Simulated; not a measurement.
# The substitutional impurity Cs_K in KTaO3 (Pm-3m) at charge +1

Aim: the structure, spin and electronic states of Cs_K in KTaO3 (Pm-3m) with charge +1. The model is a cell of 80 host atoms with 1 K taken out and 1 Cs put in.

Program: an electronic-structure code. Level of theory: plane-wave PAW DFT, LDA; relaxation and single points of a defect supercell at fixed charge in a uniform background. Results are calculated unless marked as measured.

## 1. The starting structure

The cell holds 80 atoms: 15 K, 16 Ta, 48 O and 1 Cs. Its edges and angles: a = 11.178 Å, b = 11.178 Å, c = 11.178 Å, α = 60.0°, β = 60.0°, γ = 60.0°. It derives from KTaO3 (space group Pm-3m). Nearest the centre at fractional (0.375, 0.875, 0.375): Cs22 at 0.00 Å, O7 at 2.79 Å, O10 at 2.79 Å, O6 at 2.79 Å, O28 at 2.79 Å, O29 at 2.79 Å, O38 at 2.79 Å, O35 at 2.79 Å. The cell carries charge +1.

Screening for the image-charge correction: ε∞ = 5.45, ε0 = 231.95, computed on the host (DFPT, LDA).

The cell's shortest repeat is 11.2 Å.

The total moment is held at 1 μB.

## 2. Relaxing the atoms, LDA

Random displacements of about 0.08 Å break the site symmetry at the start, so that the relaxation can reach a distorted minimum if there is one. Forces are taken at one point at (¼, ¼, ¼). The cell holds 1 electron fewer than the neutral one, with a uniform background that keeps it neutral on the whole. The electron count is odd, so at least one spin is unpaired; this run locks the moment at 1 μB.

The input, qp1_M1.relax/input.yaml:

```yaml
crystal:
  lattice:
    - [0.0, 7.90395622, 7.90395622]
    - [7.90395622, 0.0, 7.90395622]
    - [7.90395622, 7.90395622, 0.0]
  atoms:
    - { symbol: K, position: [0.125, 0.125, 0.125] }
    - { symbol: K, position: [0.375, 0.375, 0.375] }
    - { symbol: Ta, position: [0.0, 0.0, 0.0] }
    - { symbol: Ta, position: [0.25, 0.25, 0.25] }
    - { symbol: O, position: [0.125, 0.375, 0.125] }
    - { symbol: O, position: [0.375, 0.125, 0.375] }
    - { symbol: O, position: [0.125, 0.125, 0.375] }
    - { symbol: O, position: [0.375, 0.375, 0.125] }
    - { symbol: O, position: [0.125, 0.375, 0.375] }
    - { symbol: O, position: [0.375, 0.125, 0.125] }
    - { symbol: K, position: [0.125, 0.125, 0.625] }
    - { symbol: K, position: [0.375, 0.375, 0.875] }
    - { symbol: Ta, position: [0.0, 0.0, 0.5] }
    - { symbol: Ta, position: [0.25, 0.25, 0.75] }
    - { symbol: O, position: [0.125, 0.375, 0.625] }
    - { symbol: O, position: [0.375, 0.125, 0.875] }
    - { symbol: O, position: [0.125, 0.125, 0.875] }
    - { symbol: O, position: [0.375, 0.375, 0.625] }
    - { symbol: O, position: [0.125, 0.375, 0.875] }
    - { symbol: O, position: [0.375, 0.125, 0.625] }
    - { symbol: K, position: [0.125, 0.625, 0.125] }
    - { symbol: Cs, position: [0.375, 0.875, 0.375] }
    - { symbol: Ta, position: [0.0, 0.5, 0.0] }
    - { symbol: Ta, position: [0.25, 0.75, 0.25] }
    - { symbol: O, position: [0.125, 0.875, 0.125] }
    - { symbol: O, position: [0.375, 0.625, 0.375] }
    - { symbol: O, position: [0.125, 0.625, 0.375] }
    - { symbol: O, position: [0.375, 0.875, 0.125] }
    - { symbol: O, position: [0.125, 0.875, 0.375] }
    - { symbol: O, position: [0.375, 0.625, 0.125] }
    - { symbol: K, position: [0.125, 0.625, 0.625] }
    - { symbol: K, position: [0.375, 0.875, 0.875] }
    - { symbol: Ta, position: [0.0, 0.5, 0.5] }
    - { symbol: Ta, position: [0.25, 0.75, 0.75] }
    - { symbol: O, position: [0.125, 0.875, 0.625] }
    - { symbol: O, position: [0.375, 0.625, 0.875] }
    - { symbol: O, position: [0.125, 0.625, 0.875] }
    - { symbol: O, position: [0.375, 0.875, 0.625] }
    - { symbol: O, position: [0.125, 0.875, 0.875] }
    - { symbol: O, position: [0.375, 0.625, 0.625] }
    - { symbol: K, position: [0.625, 0.125, 0.125] }
    - { symbol: K, position: [0.875, 0.375, 0.375] }
    - { symbol: Ta, position: [0.5, 0.0, 0.0] }
    - { symbol: Ta, position: [0.75, 0.25, 0.25] }
    - { symbol: O, position: [0.625, 0.375, 0.125] }
    - { symbol: O, position: [0.875, 0.125, 0.375] }
    - { symbol: O, position: [0.625, 0.125, 0.375] }
    - { symbol: O, position: [0.875, 0.375, 0.125] }
    - { symbol: O, position: [0.625, 0.375, 0.375] }
    - { symbol: O, position: [0.875, 0.125, 0.125] }
    - { symbol: K, position: [0.625, 0.125, 0.625] }
    - { symbol: K, position: [0.875, 0.375, 0.875] }
    - { symbol: Ta, position: [0.5, 0.0, 0.5] }
    - { symbol: Ta, position: [0.75, 0.25, 0.75] }
    - { symbol: O, position: [0.625, 0.375, 0.625] }
    - { symbol: O, position: [0.875, 0.125, 0.875] }
    - { symbol: O, position: [0.625, 0.125, 0.875] }
    - { symbol: O, position: [0.875, 0.375, 0.625] }
    - { symbol: O, position: [0.625, 0.375, 0.875] }
    - { symbol: O, position: [0.875, 0.125, 0.625] }
    - { symbol: K, position: [0.625, 0.625, 0.125] }
    - { symbol: K, position: [0.875, 0.875, 0.375] }
    - { symbol: Ta, position: [0.5, 0.5, 0.0] }
    - { symbol: Ta, position: [0.75, 0.75, 0.25] }
    - { symbol: O, position: [0.625, 0.875, 0.125] }
    - { symbol: O, position: [0.875, 0.625, 0.375] }
    - { symbol: O, position: [0.625, 0.625, 0.375] }
    - { symbol: O, position: [0.875, 0.875, 0.125] }
    - { symbol: O, position: [0.625, 0.875, 0.375] }
    - { symbol: O, position: [0.875, 0.625, 0.125] }
    - { symbol: K, position: [0.625, 0.625, 0.625] }
    - { symbol: K, position: [0.875, 0.875, 0.875] }
    - { symbol: Ta, position: [0.5, 0.5, 0.5] }
    - { symbol: Ta, position: [0.75, 0.75, 0.75] }
    - { symbol: O, position: [0.625, 0.875, 0.625] }
    - { symbol: O, position: [0.875, 0.625, 0.875] }
    - { symbol: O, position: [0.625, 0.625, 0.875] }
    - { symbol: O, position: [0.875, 0.875, 0.625] }
    - { symbol: O, position: [0.625, 0.875, 0.875] }
    - { symbol: O, position: [0.875, 0.625, 0.625] }
  host:
    repeats: [2, 2, 2]
    atoms:
      - { symbol: K, position: [0.25, 0.25, 0.25] }
      - { symbol: K, position: [0.75, 0.75, 0.75] }
      # ... 8 more atoms of the perfect host
total_charge: 1
basis:
  ecutwfc: 420
  xc_grid: 2
hamiltonian:
  xc: lda
kpoints:
  mp_grid: { grid: [1, 1, 1], shift: [0.25, 0.25, 0.25] }
magnetization:
  spin_polarized: true
  initial_magnetization: 1
  spin_locking: { lock_magnetization: hard }
scf:
  occupations: { method: fixed }
  max_iter: 80
output:
  forces: true
  charged_corrections:
    epsilon: 5.45
    static_epsilon: 231.95
    defect_position: [0.375, 0.875, 0.375]
relax:
  f_tol: 0.01
  max_steps: 80
  random_displacement: { amplitude: 0.08, seed: 3706 }
checkpoint:
  write: "../qp1_M1.relax.run"
  compress: false
  write_wavefunctions: true
  write_every: 100000
```

Started as:

```bash
$ dft run input.yaml --threads 4 --pin off --max-ram 6594MiB --backend cpu --events-out ev --progress --plain --runs-dir out
```

Numbers of over 12 decimals in the logs are rounded to 6 here.

Log:

```text
[... repeated set-up lines and file paths are left out, and long positions are rounded to six places ...]
Engine: dft, aarch64-unknown-linux-gnu
Pseudopotentials: kind: paw
Pseudopotential: K, paw, valence charge 9, recommended cutoff 420 eV (normal), K.paw
Pseudopotential: Ta, paw, valence charge 13, recommended cutoff 420 eV (normal), Ta.paw
Pseudopotential: O, paw, valence charge 6, recommended cutoff 420 eV (normal), O.paw
Pseudopotential: Cs, paw, valence charge 9, recommended cutoff 420 eV (normal), Cs.paw
Functional definition: SPW92
  exchange = slater_x
  correlation = pw_c
Crystal: 80 atoms, lattice volume = 987.560 Å³
Basis set: ecut = 420 eV, 19339 PW (Γ), exchange–correlation on 150×150×150 points (8 copies of the dense FFT grid, shifted against one another)
Bands: 400, of which v1, the nominal top of the filled ones, is band 320 counted from 1 (319 counted from 0)
Symmetry: 1 space group operations
k-points: 1
Non-local potential: K, projectors of the file, l = 0: 3, l = 1: 2, l = 2: 2
Non-local potential: Ta, projectors of the file, l = 0: 3, l = 1: 2, l = 2: 2, l = 3: 1
Non-local potential: O, projectors of the file, l = 0: 2, l = 1: 2, l = 2: 1
Non-local potential: Cs, projectors of the file, l = 0: 3, l = 1: 2, l = 2: 2, l = 3: 2
PAW form: soft (Blöchl's): semilocal exchange-correlation on the pseudo side does not see the compensation charge
PAW frozen core: K, regenerated for the run's functional, and the local potential with it (the file was generated under x = pbe(κ = 0.804, μ = 0.219515), c = pbe(β = 0.066725))
PAW frozen core: Ta, regenerated for the run's functional, and the local potential with it (the file was generated under x = pbe(κ = 0.804, μ = 0.219515), c = pbe(β = 0.066725))
PAW frozen core: O, regenerated for the run's functional, and the local potential with it (the file was generated under x = pbe(κ = 0.804, μ = 0.219515), c = pbe(β = 0.066725))
PAW frozen core: Cs, regenerated for the run's functional, and the local potential with it (the file was generated under x = pbe(κ = 0.804, μ = 0.219515), c = pbe(β = 0.066725))
PAW one-centre angular grid: K, 110 points (default); XC on 64 Gauss nodes
PAW one-centre angular grid: Ta, 590 points (default); XC on 64 Gauss nodes
PAW one-centre angular grid: O, 110 points (default); XC on 64 Gauss nodes
PAW one-centre angular grid: Cs, 194 points (default); XC on 64 Gauss nodes
Initial density: superposition of atomic densities (chi_scale 0.1, normalization cell, long waves kept (reshape's long-wave potential 0.07 eV rms))
Starting moments: Σ|m| = 1 μB on 80 of 80 sites
Initial wavefunctions: pseudopotential atomic-orbital guess
Functional: x = slater, c = lda
SCF iter   1: F=—  HF=-209637.903606 eV  |F-HF|=—  |Δ(HF+E_count)|=         —  Δρ=3.05e-2 (↑2.87e-2 ↓3.05e-2)  dr2=3.09e1  dr2_m=1.59e-1  M=1.000 μB ∫|m|=1.070 μB  β_m=0.30  ethr=3.10e-3  ⟨swp⟩=4.0  Hψ=2574  notcnv=0  defer=148
preconditioner: auto → Resta (q_TF=auto, 2.537 Å⁻¹)  ε∞=4.6  [insulator: Δε(μ)=0.045 eV  Ē_g=13.696 eV  n_scr=282 (ndim 8)  ℏωp=25.9 eV  f_vac=0.000  ε∞_Penn≈4.6]
spin=Collinear: Resta preconditioning applied to the charge; magnetization (m = ρ↑ − ρ↓) channel mixes plain (no charge-response kernel on spin).
SCF iter   2: F=—  HF=-209632.671512 eV  |F-HF|=—  |Δ(HF+E_count)|=    5.23e0  Δρ=2.16e-2 (↑2.01e-2 ↓2.16e-2)  dr2=1.50e1  dr2_m=8.20e-2  M=1.000 μB ∫|m|=1.106 μB  β_m=0.56  ethr=3.10e-3  ⟨swp⟩=2.0  Hψ=860  notcnv=0  defer=148
SCF iter   3: F=—  HF=-209630.221211 eV  |F-HF|=—  |Δ(HF+E_count)|=    2.45e0  Δρ=2.34e-2 (↑1.21e-2 ↓2.34e-2)  dr2=1.39e1  dr2_m=4.50e-1  M=1.000 μB ∫|m|=1.266 μB  β_m=0.46  ethr=2.34e-3  ⟨swp⟩=3.0  Hψ=1179  notcnv=0  defer=148
SCF iter   4: F=—  HF=-209628.002142 eV  |F-HF|=—  |Δ(HF+E_count)|=    2.22e0  Δρ=1.03e-2 (↑3.46e-3 ↓1.03e-2)  dr2=2.01e0  dr2_m=1.87e-1  M=1.000 μB ∫|m|=1.251 μB  β_m=0.55  ethr=2.17e-3  ⟨swp⟩=2.0  Hψ=1250  notcnv=0  defer=150
SCF iter   5: F=—  HF=-209627.779081 eV  |F-HF|=—  |Δ(HF+E_count)|=   2.23e-1  Δρ=6.18e-3 (↑2.92e-3 ↓6.18e-3)  dr2=5.84e-1  dr2_m=7.60e-2  M=1.000 μB ∫|m|=1.230 μB  β_m=0.61  ethr=3.15e-4  ⟨swp⟩=2.0  Hψ=1007  notcnv=0  defer=156
SCF iter   6: F=—  HF=-209627.772779 eV  |F-HF|=—  |Δ(HF+E_count)|=   6.30e-3  Δρ=7.74e-3 (↑2.35e-3 ↓7.74e-3)  dr2=9.40e-1  dr2_m=1.11e-1  M=1.000 μB ∫|m|=1.238 μB  β_m=0.53  ethr=9.14e-5  ⟨swp⟩=2.5  Hψ=1153  notcnv=0  defer=157
SCF iter   7: F=—  HF=-209627.742909 eV  |F-HF|=—  |Δ(HF+E_count)|=   2.99e-2  Δρ=6.08e-3 (↑1.60e-3 ↓6.08e-3)  dr2=6.22e-1  dr2_m=6.46e-2  M=1.000 μB ∫|m|=1.238 μB  β_m=0.43  ethr=9.14e-5  ⟨swp⟩=2.0  Hψ=1058  notcnv=0  defer=157
SCF iter   8: F=—  HF=-209627.694414 eV  |F-HF|=—  |Δ(HF+E_count)|=   4.85e-2  Δρ=2.19e-3 (↑7.73e-4 ↓2.19e-3)  dr2=7.15e-2  dr2_m=8.85e-3  M=1.000 μB ∫|m|=1.225 μB  β_m=0.41  ethr=9.14e-5  ⟨swp⟩=2.0  Hψ=783  notcnv=0  defer=148
SCF iter   9: F=—  HF=-209627.691340 eV  |F-HF|=—  |Δ(HF+E_count)|=   3.07e-3  Δρ=2.35e-3 (↑3.28e-4 ↓2.35e-3)  dr2=8.92e-2  dr2_m=1.23e-2  M=1.000 μB ∫|m|=1.230 μB  β_m=0.45  ethr=1.12e-5  ⟨swp⟩=2.0  Hψ=1086  notcnv=0  defer=154
SCF iter  10: F=—  HF=-209627.692166 eV  |F-HF|=—  |Δ(HF+E_count)|=   8.26e-4  Δρ=2.35e-3 (↑3.33e-4 ↓2.35e-3)  dr2=8.86e-2  dr2_m=1.17e-2  M=1.000 μB ∫|m|=1.229 μB  β_m=0.41  ethr=1.12e-5  ⟨swp⟩=2.0  Hψ=711  notcnv=0  defer=157
SCF iter  11: F=—  HF=-209627.688645 eV  |F-HF|=—  |Δ(HF+E_count)|=   3.52e-3  Δρ=9.35e-4 (↑2.30e-4 ↓9.35e-4)  dr2=1.43e-2  dr2_m=1.85e-3  M=1.000 μB ∫|m|=1.227 μB  β_m=0.48  ethr=1.12e-5  ⟨swp⟩=1.5  Hψ=653  notcnv=0  defer=150
SCF iter  12: F=—  HF=-209627.687909 eV  |F-HF|=—  |Δ(HF+E_count)|=   7.37e-4  Δρ=3.96e-4 (↑1.42e-4 ↓3.96e-4)  dr2=2.49e-3  dr2_m=2.58e-4  M=1.000 μB ∫|m|=1.229 μB  β_m=0.42  ethr=2.23e-6  ⟨swp⟩=2.0  Hψ=680  notcnv=0  defer=148
SCF iter  13: F=—  HF=-209627.689589 eV  |F-HF|=—  |Δ(HF+E_count)|=   1.68e-3  Δρ=2.39e-4 (↑5.29e-5 ↓2.39e-4)  dr2=8.37e-4  dr2_m=1.20e-4  M=1.000 μB ∫|m|=1.229 μB  β_m=0.45  ethr=3.89e-7  ⟨swp⟩=2.0  Hψ=1069  notcnv=0  defer=148
SCF iter  14: F=—  HF=-209627.689555 eV  |F-HF|=—  |Δ(HF+E_count)|=   3.32e-5  Δρ=7.24e-5 (↑3.02e-5 ↓7.24e-5)  dr2=5.59e-5  dr2_m=1.03e-5  M=1.000 μB ∫|m|=1.229 μB  β_m=0.46  ethr=1.31e-7  ⟨swp⟩=2.0  Hψ=885  notcnv=0  defer=148
SCF iter  15: F=—  HF=-209627.689554 eV  |F-HF|=—  |Δ(HF+E_count)|=   1.23e-6  Δρ=3.69e-5 (↑1.59e-5 ↓3.69e-5)  dr2=2.37e-5  dr2_m=2.52e-6  M=1.000 μB ∫|m|=1.229 μB  β_m=0.43  ethr=8.75e-9  ⟨swp⟩=2.0  Hψ=1092  notcnv=0  defer=148
[...]
relax step   4: F+E_penalty+E_count = -209631.53731626 eV  Δ(F+E_penalty+E_count) = +6.342e-3 eV  max|allowed force component| = 1.186e-1 eV/Å  Δτ_max = 0.0336 Å  (12 SCF iters, dr2 threshold 1.02e-6 eV, rejected (line search))
relax step   5: F+E_penalty+E_count = -209631.55594996 eV  Δ(F+E_penalty+E_count) = -1.229e-2 eV  max|allowed force component| = 1.677e-2 eV/Å  Δτ_max = 0.0146 Å  (13 SCF iters, accepted)
SCF iter   1: F=—  HF=-209631.554716 eV  |F-HF|=—  |Δ(HF+E_count)|=         —  Δρ=2.65e-4 (↑1.47e-4 ↓2.65e-4)  dr2=1.54e-3  dr2_m=1.02e-4  M=1.000 μB ∫|m|=1.255 μB  β_m=0.30  ethr=1.24e-6  ⟨swp⟩=4.0  Hψ=1576  notcnv=0  defer=156
SCF iter   2: F=—  HF=-209631.554559 eV  |F-HF|=—  |Δ(HF+E_count)|=   1.57e-4  Δρ=1.89e-4 (↑1.06e-4 ↓1.89e-4)  dr2=6.43e-4  dr2_m=4.33e-5  M=1.000 μB ∫|m|=1.254 μB  β_m=0.30  ethr=2.41e-7  ⟨swp⟩=2.0  Hψ=856  notcnv=0  defer=148
SCF iter   3: F=—  HF=-209631.554461 eV  |F-HF|=—  |Δ(HF+E_count)|=   9.72e-5  Δρ=1.05e-4 (↑7.50e-5 ↓1.05e-4)  dr2=2.73e-4  dr2_m=1.22e-5  M=1.000 μB ∫|m|=1.255 μB  β_m=0.35  ethr=1.01e-7  ⟨swp⟩=2.0  Hψ=897  notcnv=0  defer=148
SCF iter   4: F=—  HF=-209631.554428 eV  |F-HF|=—  |Δ(HF+E_count)|=   3.36e-5  Δρ=4.26e-5 (↑2.82e-5 ↓4.26e-5)  dr2=3.22e-5  dr2_m=2.26e-6  M=1.000 μB ∫|m|=1.255 μB  β_m=0.35  ethr=4.27e-8  ⟨swp⟩=2.0  Hψ=943  notcnv=0  defer=148
SCF iter   5: F=—  HF=-209631.556245 eV  |F-HF|=—  |Δ(HF+E_count)|=   1.82e-3  Δρ=1.47e-5 (↑1.13e-5 ↓1.47e-5)  dr2=4.13e-6  dr2_m=3.11e-7  M=1.000 μB ∫|m|=1.255 μB  β_m=0.43  ethr=5.04e-9  ⟨swp⟩=2.0  Hψ=1231  notcnv=0  defer=148
SCF iter   6: F=—  HF=-209631.556245 eV  |F-HF|=—  |Δ(HF+E_count)|=   4.44e-7  Δρ=1.15e-5 (↑5.56e-6 ↓1.15e-5)  dr2=2.48e-6  dr2_m=2.06e-7  M=1.000 μB ∫|m|=1.255 μB  β_m=0.41  ethr=6.46e-10  ⟨swp⟩=2.0  Hψ=945  notcnv=0  defer=148
SCF iter   7: F=—  HF=-209631.556244 eV  |F-HF|=—  |Δ(HF+E_count)|=   2.25e-7  Δρ=4.91e-6 (↑2.23e-6 ↓4.91e-6)  dr2=4.58e-7  dr2_m=3.89e-8  M=1.000 μB ∫|m|=1.255 μB  β_m=0.39  ethr=3.88e-10  ⟨swp⟩=3.0  Hψ=1125  notcnv=0  defer=148
iter 8 did not close the SCF: its close was put off for a magnetic moment that had not settled (scf_convergence_deferred on its scf_iter line)
SCF iter   8: F=-209631.556244 eV  HF=-209631.556244 eV  |F-HF|=2.07e-8  |Δ(HF+E_count)|=   4.14e-8  Δρ=1.19e-6 (↑1.15e-6 ↓1.19e-6)  dr2=4.75e-8  dr2_m=1.02e-9  M=1.000 μB ∫|m|=1.255 μB  β_m=0.48  ethr=1.56e-11  ⟨swp⟩=2.0  Hψ=2184  notcnv=0
SCF iter   9: F=-209631.556244 eV  HF=-209631.556244 eV  |F-HF|=4.57e-9  |Δ(HF+E_count)|=   3.73e-9  Δρ=6.79e-7 (↑5.17e-7 ↓6.79e-7)  dr2=1.10e-8  dr2_m=5.59e-10  M=1.000 μB ∫|m|=1.255 μB  ethr=7.44e-12  ⟨swp⟩=1.0  Hψ=1936  notcnv=0
SCF 6 converged in 9 iterations: F = -209631.556244 eV  dr2 = 1.10e-8
relax step   6: F+E_penalty+E_count = -209631.55624443 eV  Δ(F+E_penalty+E_count) = -2.945e-4 eV  max|allowed force component| = 4.543e-3 eV/Å  Δτ_max = 0.0035 Å  (9 SCF iters, accepted)
NSCF: frozen V_eff on 1 k-points
the band table was solved once a step of the walk had ended and its energy, with any forces and stress, was formed, with the checks that follow a solve (3360 applications of the Hamiltonian). They found nothing against the state; [...]
SCF converged after 9 iterations
Stability checked in part: among states of this total moment the steps that led to this state did not find it unstable. No probe was made; neither looks for a lower state of another moment (fixed_total_moment; see scf.lower_state_search)
Magnetization: 1.0000 μB (320.0000 up, 319.0000 down)
Absolute magnetization: 1.2546 μB (∫|ρ↑−ρ↓|, with the PAW one-centre terms)
Spin contamination: 0.0005 ħ² per cell (⟨S²⟩ above its minimum at these occupations)
Per-site moments (μB) at R_I (Å): [(-0.000404778, 1.129837), (-0.000412513, 1.110508), (-0.00249836, 0.793621), [... 77 left out ...]
Free energy (F): -209631.556244 eV
Harris-Foulkes:  -209631.556244 eV  (|F-HF|=4.57e-9)
Internal energy: -209631.556244 eV  (E = F + TS)
E sigma→0 (E₀):  -209631.556244 eV
Fermi energy:    8.817097 (↑ 8.801155, ↓ 8.817097) eV
--- Per-component energies (eV) ---
  E_band       = -3834.632880
  E_kinetic    = 18188.060722
  E_local      = -34788.937772  (includes V_loc(G=0)·N_el)
  E_nonlocal   = 2984.759029
  E_hartree    = 12130.880532
  E_xc         = -9126.317340
  E_vxc        = -10331.845421  (∫ρ·V_xc dr)
  E_paw        = -153499.290612  (= ΣΔE_a)
  E_vpaw       = -4148.550747  (= ΣTr[D̂ρ^β])
  E_aug_tail   = 0.121064  (compensation charges beyond the density's cutoff)
  E_ewald      = -45533.759598
  E_core_change = 12.927731  (= ΣΔE_core)
  E_smearing   = -0.000000  (= −TS)
  E_closure    = -0.000000  (closes the sum)
  E_deformation_potential = 19.476576  (in the stress; not in F)
  Σ components = -209631.556244   (vs F -209631.556244, Δ=0.00e0)
--- Forces (eV/Å), atoms counted from 1 ---
  atom   1  K      0.00075886     0.00027572     0.00099837
  atom   2  K      0.00059054    -0.00084109     0.00017783
  [... 3 atoms left out ...]
  atom   6  O     -0.00124871     0.00142504    -0.00063577
  [... 3 atoms left out ...]
  atom  10  O      0.00033905    -0.00049781    -0.00078642
  [... 11 atoms left out ...]
  atom  22  Cs     0.00300521     0.00303738     0.00348732
  [... 3 atoms left out ...]
  atom  26  O     -0.00165948    -0.00189492    -0.00069885
  [... 1 atom left out ...]
  atom  28  O     -0.00092794    -0.00085225    -0.00290661
  atom  29  O     -0.00285299    -0.00186436    -0.00096333
  [... 8 atoms left out ...]
  atom  38  O     -0.00013208    -0.00144412     0.00156781
  [... 26 atoms left out ...]
  atom  65  O     -0.00067035     0.00165901    -0.00011856
  [... 1 atom left out ...]
  atom  67  O     -0.00021249    -0.00126244     0.00111819
  [... 1 atom left out ...]
  atom  69  O      0.00068942    -0.00173706    -0.00061776
  [... 11 atoms left out ...]
  max |Σ_I F_I| component: 1.25e-4 eV/Å
--- Charged-cell corrections in eV (Makov–Payne, q = +1.000 e, ε = 231.950) ---
  F (periodic)     = -209631.556244  (uncorrected; the corrections below are reported, never added to it)
  E_corr1          = +0.009003  (monopole, q²α_M/2εL)
  F Makov-Payne    = -209631.547242  (F + E_corr1; no measured alignment; for a localised charge, not one spread in a band: unchecked)
  no potential alignment in this run, which stands beside a crystal: run the host's input off dft write-host-input, and read the two finished runs by dft place-levels (neither reads a slab, a wire or a sheet, whose cell leaves a vacuum)
--- Band table (eV) ---
  k-point 0 ↑: bands = ["-58.3136", "-58.3105", "-58.3073", "-58.3071", [... 392 left out ...] "18.0489", "18.0995", "18.0996", "18.1938"]
  k-point 0 ↓: bands = ["-58.3161", "-58.3129", "-58.3095", "-58.3093", [... 392 left out ...] "18.0563", "18.1078", "18.1079", "18.1996"]
--- Relaxed structure (6 steps of the walk, 5 accepted, 0 SCFs on fresh bases) ---
  F+E_penalty+E_count = -209631.55624443 eV   max|allowed force component| = 4.543e-3 eV/Å
  atoms:
    - { symbol: K, position: [0.125853, 0.126418, 0.126461] }
    - { symbol: K, position: [0.375913, 0.376022, 0.376496] }
    [... 3 atoms left out ...]
    - { symbol: O, position: [0.373691, 0.128717, 0.374296] }
    [... 3 atoms left out ...]
    - { symbol: O, position: [0.373051, 0.128974, 0.119488] }
    [... 11 atoms left out ...]
    - { symbol: Cs, position: [0.375177, 0.875607, 0.375771] }
    [... 3 atoms left out ...]
    - { symbol: O, position: [0.373741, 0.618996, 0.374371] }
    [... 1 atom left out ...]
    - { symbol: O, position: [0.373757, 0.874200, 0.119148] }
    - { symbol: O, position: [0.118556, 0.874182, 0.374375] }
    [... 8 atoms left out ...]
    - { symbol: O, position: [0.373713, 0.874102, 0.628885] }
    [... 26 atoms left out ...]
    - { symbol: O, position: [0.628532, 0.873481, 0.119496] }
    [... 1 atom left out ...]
    - { symbol: O, position: [0.628545, 0.619318, 0.373646] }
    [... 1 atom left out ...]
    - { symbol: O, position: [0.628301, 0.874110, 0.374304] }
    [... 11 atoms left out ...]
```

It took 5.6 min on 4 threads of Arm Neoverse V2, shared host; peak memory 4.3 GiB.

(Part 1 of 2 ends here.)

[Logs are printed without paths, hosts, clocks, repeated set-up lines and the standing remarks that a program may print on its own settings, such as how far it seeks lower states.]

[Hosts, paths, dates, database ids (printed as entryN), source tags and the programs' standing remarks are cut or masked in the printed files.]

[A defect's name tells the site on which it was built; relaxed atoms can leave that site.]

[For some hosts the program warned that the k-mesh of the response run may be too coarse for force constants and the static dielectric constant; such warnings are not shown here.]
